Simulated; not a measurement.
Rows from a G0W0 calculation on BaHfO3 (P4mm) (G0W0 on PBE with a share 0.4 of exact exchange, plane waves, PAW; PAW set soft_1; 4×4×4 mesh, 302 empty bands, screening to 150 eV, PAW set soft_1 files), in eV. Spin-orbit coupling is left out.

```csv
row,k,band,start,Σx,Σc at the solution,Vxc
A,Γ,v1,8.538,-27.041,3.643,-24.289
B,"(-0.500, -0.500, -0.500)",v1,8.713,-25.655,3.620,-22.935
C,Γ,c1,16.095,-9.113,-3.964,-12.987
D,"(-0.500, -0.500, -0.500)",v2,8.712,-25.654,3.620,-22.934
E,"(-0.500, -0.500, -0.500)",c1,18.610,-7.493,-3.796,-11.252
```

Q: Give the quasiparticle energies and the shift of each level.

The quasiparticle equation reads E = start + Σx + Σc(E) − Vxc.

```csv
row,E (eV),shift (eV)
A,9.430,+0.892
B,9.612,+0.899
C,16.005,−0.090
D,9.612,+0.899
E,18.573,−0.037
```

The gap over the computed points goes from 7.38 eV to 6.39 eV.

Limits: not at the basis limit; no spin-orbit coupling; coarse k mesh.

Wall times in the study that this comes from, which may hold more runs than are used here (G0W0, BaHfO3, 5 atoms, 302 empty bands, screening cutoff 150 eV, contour deformation), all on 1 × NVIDIA H100 80GB HBM3 (shared by up to 6 runs) with 3 threads of AMD EPYC 7R13 (Zen 3), shared host:

| level | k-mesh | cutoff | runs | wall time |
| --- | --- | --- | --- | --- |
| PBE | 4×4×4 | 420 eV | 1 | 36 s |
| PBE-type hybrid | 4×4×4 | 420 eV | 5 | 45 s to 1.7 min each |
| Hartree-Fock | 4×4×4 | 420 eV | 1 | 98 s |
| PBE+U | 4×4×4 | 420 eV | 3 | 37 to 46 s each |
| PBE | 2×2×2 | 420 eV | 1 | 12 s |
| PBE | 2×2×2 | 930 eV | 1 | 11 s |
| PBE | 2×2×2 | 1240 eV | 1 | 11 s |
| PBE | 2×2×2 | 3630 eV | 1 | 43 s |

[Paths, hosts, dates, memory and timing lines, banners, echoed tables and standing remarks are left out of the program output.]

[Logs are printed without paths, hosts, clocks, repeated set-up lines and the standing remarks that a program may print on its own settings, such as how far it seeks lower states.]

[Runs of the session that timed out or met a known fault of the program may be left out.]

[Cells called generated may have been cut or substituted from an entry of the Crystallography Open Database or the Materials Project.]

[Hosts, paths, dates, database ids (printed as entryN), source tags and the programs' standing remarks are cut or masked in the printed files.]
